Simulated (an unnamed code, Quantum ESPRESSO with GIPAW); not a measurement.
# Shieldings and field gradients in SrLiAlF6

What would the 19F NMR spectrum of SrLiAlF6 look like, and which site gives which line?

Method: DFT, PBEsol, plane-wave PAW (pslibrary 1.0.0 recipes), scalar-relativistic, GIPAW; a patched development version of the program, in Quantum ESPRESSO with GIPAW 8.0dev (patched build).

**1. The structure**

Symmetry: P-31c, No. 163, trigonal system. Conventional cell: a = 5.040 Å, b = 5.040 Å, c = 10.247 Å, α = 90.00°, β = 90.00°, γ = 120.00°. Sr has 6 F at 2.41 Å nearest. Nearest to Al lie 6 F at 1.82 Å. Nearest to F lie 1 Al at 1.82 Å and 1 Li at 2.00 Å and 1 Sr at 2.41 Å. Nearest to Li lie 6 F at 2.00 Å. Farther neighbours and most contacts between anions are not listed.

The cell is a computed entry of the Materials Project; it need not be the form that is stable at ambient conditions.

This structure had its atoms relaxed beforehand (DFT, PBEsol, plane-wave PAW (pslibrary 1.0.0 recipes), Quantum ESPRESSO with GIPAW), starting from the database entry, since shieldings follow bond lengths closely.

**2. Ground state**

The shielding is a linear response of the occupied states, which this run provides. It is converged far beyond what an energy needs, since the response uses the wavefunctions themselves. No empty states are asked for: the response is solved without them. The mesh has a spacing of 0.48 Å⁻¹ at most. The PAW files were made with ld1.x from the pslibrary 1.0.0 recipes, with GIPAW reconstruction switched on (the recipe of F slightly mended, as the packaged one fails to give a sound file).

The input, scf.in:

```
&control
  calculation = 'scf'
  prefix = 'x'
  outdir = './tmp/'
  pseudo_dir = './'
/
&system
  ibrav = 0
  nat = 18
  ntyp = 4
  ecutwfc = 55
  ecutrho = 330
  nbnd = 58
/
&electrons
  conv_thr = 1.0d-10
  mixing_beta = 0.7
  electron_maxstep = 100
/
ATOMIC_SPECIES
  Sr 87.620 Sr.pbesol-spn-kjpaw_psl.1.0.0-gipaw.UPF
  Al 26.982 Al.pbesol-n-kjpaw_psl.1.0.0-gipaw.UPF
  F 18.998 F.pbesol-n-kjpaw_psl.1.0.0-gipaw.UPF
  Li 6.940 Li.pbesol-sl-kjpaw_psl.1.0.0-gipaw.UPF
CELL_PARAMETERS angstrom
  5.04037579 0.00000000 0.00000000
  -2.52018790 4.36509348 0.00000000
  0.00000000 0.00000000 10.24660224
ATOMIC_POSITIONS crystal
  Sr 0.00000000 0.00000000 0.50000000
  Sr -0.00000000 0.00000000 -0.00000000
  Al 0.33333333 0.66666667 0.75000000
  Al 0.66666667 0.33333333 0.25000000
  F 0.35730289 0.38421604 0.85189467
  F 0.61578396 0.97308683 0.85189467
  F 0.38421604 0.35730289 0.35189467
  F 0.02691317 0.64269711 0.85189467
  F 0.64269711 0.02691317 0.35189467
  F 0.64269711 0.61578396 0.14810533
  F 0.97308683 0.35730289 0.14810533
  F 0.97308683 0.61578396 0.35189467
  F 0.02691317 0.38421604 0.64810533
  F 0.35730289 0.97308683 0.64810533
  F 0.61578396 0.64269711 0.64810533
  F 0.38421604 0.02691317 0.14810533
  Li 0.66666667 0.33333333 0.75000000
  Li 0.33333333 0.66666667 0.25000000
K_POINTS automatic
  3 3 2 0 0 0
```

On the command line:

```console
mpirun -np 4 pw.x -nk 4 -in scf.in > scf.out
```

What it wrote:

```text
using ibrav=0 with symmetry is DISCOURAGED, use correct ibrav instead

     bravais-lattice index     =            0
     lattice parameter (alat)  =       9.5249  a.u.
     unit-cell volume          =    1521.3633 (a.u.)^3
     number of atoms/cell      =           18
     number of atomic types    =            4
     number of electrons       =       116.00
     number of Kohn-Sham states=           58
     kinetic-energy cutoff     =      55.0000  Ry
     charge density cutoff     =     330.0000  Ry
     scf convergence threshold =      1.0E-10
     mixing beta               =       0.7000
     number of iterations used =            8  plain     mixing
     Exchange-correlation= SLA-PW-PSX-PSC
                           (   1   4  10   8   0   0   0)
[...]
Sr               10.00    87.62000     Sr( 1.00)
     Al                3.00    26.98200     Al( 1.00)
     F                 7.00    18.99800     F ( 1.00)
     Li                3.00     6.94000     Li( 1.00)

     12 Sym. Ops., with inversion, found ( 6 have fractional translation)
[...]
number of k points=     6
[...]
Dense  grid:   154131 G-vectors     FFT dimensions: (  60,  60, 120)

     Smooth grid:    83827 G-vectors     FFT dimensions: (  45,  45,  96)

     Check: negative core charge=   -0.000003

     Initial potential from superposition of free atoms

     starting charge     115.9719, renormalised to     116.0000
     Starting wfcs are   82 randomized atomic wfcs

     Self-consistent Calculation

     iteration #  1     ecut=    55.00 Ry     beta= 0.70
     Davidson diagonalization with overlap
     ethr =  1.00E-02,  avg # of iterations =  2.0

     total energy              =   -1326.79719615 Ry
     estimated scf accuracy    <       1.84953953 Ry

     iteration #  2     ecut=    55.00 Ry     beta= 0.70
     Davidson diagonalization with overlap
     ethr =  1.59E-03,  avg # of iterations =  3.5

     total energy              =   -1327.39901839 Ry
     estimated scf accuracy    <       1.42454988 Ry

     iteration #  3     ecut=    55.00 Ry     beta= 0.70
     Davidson diagonalization with overlap
     ethr =  1.23E-03,  avg # of iterations =  2.0

     total energy              =   -1327.65187574 Ry
     estimated scf accuracy    <       0.01202334 Ry

[...]
total energy              =   -1327.66120205 Ry
[...]
iteration # 11     ecut=    55.00 Ry     beta= 0.70
     Davidson diagonalization with overlap
     ethr =  1.17E-12,  avg # of iterations =  2.0

     total energy              =   -1327.66120205 Ry
     estimated scf accuracy    <          2.0E-10 Ry

     iteration # 12     ecut=    55.00 Ry     beta= 0.70
     Davidson diagonalization with overlap
     ethr =  1.73E-13,  avg # of iterations =  2.8

     End of self-consistent calculation
     [one-electron energies left out]

!    total energy              =   -1327.66120205 Ry
     total all-electron energy =    -16102.985553 Ry
     estimated scf accuracy    <          1.6E-12 Ry

     The total energy is the sum of the following terms:
     one-electron contribution =    -338.20544766 Ry
     hartree contribution      =     235.56425977 Ry
     xc contribution           =    -163.39186465 Ry
     ewald contribution        =    -490.04473598 Ry
     one-center paw contrib.   =    -571.58341353 Ry

     convergence has been achieved in  12 iterations
[...]
JOB DONE.
```

The job ended after 68 s (4 MPI ranks of Arm Neoverse V1, shared host; peak memory 1.4 GiB; 4.5 min of CPU time).

It converged in 12 cycles to an estimated accuracy of 2e-12 Ry, on 6 irreducible k-points.

**3. Shieldings**

A uniform field breaks periodicity, so gipaw.x applies it as a wave of small q and takes the limit. It solves for the first-order states, builds the induced current and gets the field at each nucleus by Biot–Savart; the PAW spheres add what the smooth waves miss near the nuclei. pawproj makes the reconstruction use the PAW data sets' own projectors.

The input, nmr.in:

```
&inputgipaw
  job = 'nmr'
  prefix = 'x'
  tmp_dir = './tmp/'
  restart_mode = 'from_scratch'
  verbosity = 'low'
  q_gipaw = 0.01
  spline_ps = .true.
  conv_threshold = 1.0d-11
  use_nmr_macroscopic_shape = .false.
  pawproj(1) = .true.
  pawproj(2) = .true.
  pawproj(3) = .true.
  pawproj(4) = .true.
/
```

On the command line:

```console
mpirun -np 4 gipaw.x -in nmr.in > nmr.out
```

What it wrote:

```text
[banner, memory and clock lines left out]
[a note of our patched build left out]

     Parallelizing q-star over 1 images

     IMPORTANT: XC functional enforced from input :
     Exchange-correlation= PBESOL
                           (   1   4  10   8   0   0   0)
     Any further DFT definition will be discarded
     Please, verify this is what you really want

     Check: negative core charge=   -0.000003
[...]
projs nearly linearly dependent: l=0  n1,n2= 1, 2  s=  0.99265140
[...]
WARNING: some symmetry operations do not permute x, y and z, so the susceptibility and the shape term are
     wrong: all shieldings move alike (in wurtzite BN nosym gave 13 and 6 ppm more at 3 and 6 points an axis).
     Run pw.x with nosym, and raise the mesh until the susceptibility stays

     alpha_pv=     79.6644 eV

     spline_ps is .false., expect some extrapolation errors

     q-space interpolation up to    66.00 Rydberg

     GIPAW job: nmr
     NMR macroscopic correction: no
[...]
Computing the magnetic susceptibility     isolve=0    ethr=  0.1000E-10
     Starting from scratch
     k-point #    1 of     6      pool #  1    cpu time:       2.3
[...]
End of magnetic susceptibility calculation

     f-sum rule (1st term):
          -100.7085         -0.0000          0.0000
            -0.0000       -100.7085          0.0000
             0.0000          0.0000       -100.6869

     f-sum rule (2nd term):
            -4.5102         -0.0000          0.0000
            -0.0000         -4.5102         -0.0000
             0.0000          0.0000         -4.5300

     f-sum rule (should be  -105.1860):
          -105.2187         -0.0000          0.0000
            -0.0000       -105.2187          0.0000
             0.0000          0.0000       -105.2170

[... susceptibilities left out ...]
     Contributions to the NMR chemical shifts: -------------------------------

     Macroscopic shape contribution in ppm:                    0.00
             0.0000          0.0000          0.0000
             0.0000          0.0000          0.0000
             0.0000          0.0000          0.0000

     Core contribution in ppm:

     Atom  1  Sr  pos: (  0.000000  0.000000  1.016452)  core sigma:        3439.71
     Atom  2  Sr  pos: ( -0.000000  0.000000  0.000000)  core sigma:        3439.71
     Atom  3  Al  pos: ( -0.000000  0.577350  1.524678)  core sigma:         765.91
     Atom  4  Al  pos: (  0.500000  0.288675  0.508226)  core sigma:         765.91
     Atom  5  F   pos: (  0.165195  0.332741  1.731820)  core sigma:         305.83
     Atom  6  F   pos: (  0.129241  0.842718  1.731820)  core sigma:         305.83
     Atom  7  F   pos: (  0.205565  0.309433  0.715368)  core sigma:         305.83
     Atom  8  F   pos: ( -0.294435  0.556592  1.731820)  core sigma:         305.83
     Atom  9  F   pos: (  0.629241  0.023307  0.715368)  core sigma:         305.83
     Atom 10  F   pos: (  0.334805  0.533285  0.301084)  core sigma:         305.83
     Atom 11  F   pos: (  0.794435  0.309433  0.301084)  core sigma:         305.83
     Atom 12  F   pos: (  0.665195  0.533285  0.715368)  core sigma:         305.83
     Atom 13  F   pos: ( -0.165195  0.332741  1.317536)  core sigma:         305.83
     Atom 14  F   pos: ( -0.129241  0.842718  1.317536)  core sigma:         305.83
     Atom 15  F   pos: (  0.294435  0.556592  1.317536)  core sigma:         305.83
     Atom 16  F   pos: (  0.370759  0.023307  0.301084)  core sigma:         305.83
     Atom 17  Li  pos: (  0.500000  0.288675  1.524678)  core sigma:           0.00
     Atom 18  Li  pos: ( -0.000000  0.577350  0.508226)  core sigma:           0.00

     Bare contribution in ppm:

     Atom  1  Sr  pos: (  0.000000  0.000000  1.016452)  bare sigma:         112.27
[...]
Atom  2  Sr  pos: ( -0.000000  0.000000  0.000000)  bare sigma:         112.27
[...]
Atom  3  Al  pos: ( -0.000000  0.577350  1.524678)  bare sigma:         -17.58
[...]
Atom  4  Al  pos: (  0.500000  0.288675  0.508226)  bare sigma:         -17.58
[...]
Atom  5  F   pos: (  0.165195  0.332741  1.731820)  bare sigma:          89.92
[...]
Atom  6  F   pos: (  0.129241  0.842718  1.731820)  bare sigma:          89.92
[...]
Atom  7  F   pos: (  0.205565  0.309433  0.715368)  bare sigma:          89.92
[...]
Atom  8  F   pos: ( -0.294435  0.556592  1.731820)  bare sigma:          89.92
[...]
Atom  9  F   pos: (  0.629241  0.023307  0.715368)  bare sigma:          89.92
[...]
Atom 10  F   pos: (  0.334805  0.533285  0.301084)  bare sigma:          89.92
[...]
Atom 11  F   pos: (  0.794435  0.309433  0.301084)  bare sigma:          89.92
[...]
Atom 12  F   pos: (  0.665195  0.533285  0.715368)  bare sigma:          89.92
[...]
Atom 13  F   pos: ( -0.165195  0.332741  1.317536)  bare sigma:          89.92
[...]
Atom 14  F   pos: ( -0.129241  0.842718  1.317536)  bare sigma:          89.92
[...]
Atom  7  F   pos: (  0.205565  0.309433  0.715368)  para_oo sigma:          -0.88
[...]
Atom  8  F   pos: ( -0.294435  0.556592  1.731820)  para_oo sigma:          -0.88
[...]
Atom  9  F   pos: (  0.629241  0.023307  0.715368)  para_oo sigma:          -0.88
[...]
Atom 10  F   pos: (  0.334805  0.533285  0.301084)  para_oo sigma:          -0.88
[...]
Atom 11  F   pos: (  0.794435  0.309433  0.301084)  para_oo sigma:          -0.88
[...]
Atom 12  F   pos: (  0.665195  0.533285  0.715368)  para_oo sigma:          -0.88
[...]
Atom 13  F   pos: ( -0.165195  0.332741  1.317536)  para_oo sigma:          -0.88
[...]
Atom 14  F   pos: ( -0.129241  0.842718  1.317536)  para_oo sigma:          -0.88
[...]
Atom 15  F   pos: (  0.294435  0.556592  1.317536)  para_oo sigma:          -0.88
[...]
Atom 16  F   pos: (  0.370759  0.023307  0.301084)  para_oo sigma:          -0.88
[...]
Atom 17  Li  pos: (  0.500000  0.288675  1.524678)  para_oo sigma:          -0.01
[...]
Atom 18  Li  pos: ( -0.000000  0.577350  0.508226)  para_oo sigma:          -0.01
[...]
Paramagnetic US L_R Q_R contribution in ppm:

     Atom  1  Sr  pos: (  0.000000  0.000000  1.016452)  para_lq sigma:         781.48
[...]
Atom  2  Sr  pos: ( -0.000000  0.000000  0.000000)  para_lq sigma:         781.48
[...]
Atom  3  Al  pos: ( -0.000000  0.577350  1.524678)  para_lq sigma:          -8.09
[...]
Atom  4  Al  pos: (  0.500000  0.288675  0.508226)  para_lq sigma:          -8.09
[...]
Atom  5  F   pos: (  0.165195  0.332741  1.731820)  para_lq sigma:        -300.05
[...]
Atom  6  F   pos: (  0.129241  0.842718  1.731820)  para_lq sigma:        -300.05
[...]
Atom  7  F   pos: (  0.205565  0.309433  0.715368)  para_lq sigma:        -300.05
[...]
Atom  8  F   pos: ( -0.294435  0.556592  1.731820)  para_lq sigma:        -300.05
[...]
Atom  9  F   pos: (  0.629241  0.023307  0.715368)  para_lq sigma:        -300.05
[...]
Atom 10  F   pos: (  0.334805  0.533285  0.301084)  para_lq sigma:        -300.05
[...]
Atom 11  F   pos: (  0.794435  0.309433  0.301084)  para_lq sigma:        -300.05
[...]
Atom 12  F   pos: (  0.665195  0.533285  0.715368)  para_lq sigma:        -300.05
[...]
Atom 13  F   pos: ( -0.165195  0.332741  1.317536)  para_lq sigma:        -300.05
[...]
Atom 14  F   pos: ( -0.129241  0.842718  1.317536)  para_lq sigma:        -300.05
[...]
Atom 15  F   pos: (  0.294435  0.556592  1.317536)  para_lq sigma:        -300.05
[...]
Atom 16  F   pos: (  0.370759  0.023307  0.301084)  para_lq sigma:        -300.05
[...]
Atom 17  Li  pos: (  0.500000  0.288675  1.524678)  para_lq sigma:          -0.21
[...]
Atom 18  Li  pos: ( -0.000000  0.577350  0.508226)  para_lq sigma:          -0.21
[...]
Total NMR chemical shifts in ppm: ---------------------------------------
     (adopting the Simpson convention for anisotropy and asymmetry)-----------

     Atom  1  Sr  pos: (  0.000000  0.000000  1.016452)  Total sigma:        3004.74
          2982.3955          4.3575         -0.0000
            -4.3576       2982.3955         -0.0000
            -0.0000         -0.0000       3049.4240

     Sr      1    anisotropy:     67.03    eta:    0.0000
[...]
Atom  2  Sr  pos: ( -0.000000  0.000000  0.000000)  Total sigma:        3004.74
[... its tensor is left out ...]
     Atom  3  Al  pos: ( -0.000000  0.577350  1.524678)  Total sigma:         540.68
           541.4879         -0.0000          0.0000
            -0.0000        541.4879          0.0000
            -0.0000          0.0000        539.0544

     Al      3    anisotropy:     -2.43    eta:    0.0000
[...]
Atom  4  Al  pos: (  0.500000  0.288675  0.508226)  Total sigma:         540.68
[... its tensor is left out ...]
     Atom  5  F   pos: (  0.165195  0.332741  1.731820)  Total sigma:         290.40
           262.4720         13.3927        -12.3512
             9.4310        311.7680        -51.4690
            -9.1520        -51.9740        296.9575

     F       5    anisotropy:    103.13    eta:    0.1153
[...]
Atom  6  F   pos: (  0.129241  0.842718  1.731820)  Total sigma:         290.40
[... its tensor is left out ...]
     Atom  7  F   pos: (  0.205565  0.309433  0.715368)  Total sigma:         290.40
[... its tensor is left out ...]
     Atom  8  F   pos: ( -0.294435  0.556592  1.731820)  Total sigma:         290.40
[... its tensor is left out ...]
     Atom  9  F   pos: (  0.629241  0.023307  0.715368)  Total sigma:         290.40
[... its tensor is left out ...]
     Atom 10  F   pos: (  0.334805  0.533285  0.301084)  Total sigma:         290.40
[... its tensor is left out ...]
     Atom 11  F   pos: (  0.794435  0.309433  0.301084)  Total sigma:         290.40
[... its tensor is left out ...]
     Atom 12  F   pos: (  0.665195  0.533285  0.715368)  Total sigma:         290.40
[... its tensor is left out ...]
     Atom 13  F   pos: ( -0.165195  0.332741  1.317536)  Total sigma:         290.40
[... its tensor is left out ...]
     Atom 14  F   pos: ( -0.129241  0.842718  1.317536)  Total sigma:         290.40
[... its tensor is left out ...]
     Atom 15  F   pos: (  0.294435  0.556592  1.317536)  Total sigma:         290.40
[... its tensor is left out ...]
     Atom 16  F   pos: (  0.370759  0.023307  0.301084)  Total sigma:         290.40
[... its tensor is left out ...]
     Atom 17  Li  pos: (  0.500000  0.288675  1.524678)  Total sigma:          81.02
            82.4755          0.0000         -0.0000
             0.0000         82.4755         -0.0000
            -0.0000         -0.0000         78.1035

     Li     17    anisotropy:     -4.37    eta:    0.0000
[...]
Atom 18  Li  pos: ( -0.000000  0.577350  0.508226)  Total sigma:          81.02
[... its tensor is left out ...]
```

Elapsed: 12 min, on 4 MPI ranks; peak memory 0.78 GiB.

The f-sum rule is met to 0.033 of 105.2 (0.03 %). Converged shieldings require that this miss be small, but a small miss does not prove them. gipaw.x warns that with these symmetry operations the susceptibility and the shape term are unreliable; the other terms are not touched.

From the symmetric part of each tensor, with principal values σ11 ≤ σ22 ≤ σ33: σ_iso is their mean, the span is σ33 − σ11 and the skew 3(σ_iso − σ22)/span. (gipaw.x prints an anisotropy in another convention.)

```csv
site,atom no.,atoms in cell,σ_iso (ppm),span (ppm),skew
Sr,1,2,3005,67,1.00
Al,3,2,540.7,2.4,-1.00
F,5,12,290.4,107.1,0.85
Li,17,2,81.02,4.37,-1.00
```

The macroscopic shape term is switched off. For a spherical sample the valence susceptibility of this run would add about 8 ppm to every site, a rough estimate, since the susceptibility converges slowly and lacks part of the PAW terms, above all in hexagonal and trigonal cells. Differences within the crystal don't depend on it, but shieldings of different compounds can't be compared to better than a few ppm without it.

An axis of order three or more runs through Sr, Al and Li, so two principal values coincide and the skew is ±1. In this run the largest span is that of F (site symmetry 1), with principal values 252.1, 260.0 and 359.1 ppm.

(Continued in part 2 of 2.)

[Banner, clock, file and message-heading lines were taken out of the pw.x and gipaw.x logs.]

[Logs are printed without paths, hosts, clocks, repeated set-up lines and the standing remarks that a program may print on its own settings, such as how far it seeks lower states.]

[Hosts, paths, dates, database ids (printed as entryN), source tags and the programs' standing remarks are cut or masked in the printed files.]

[Where no reference line passes its bar on scatter, no shift is given, so a measured shift of this compound may stand uncompared.]
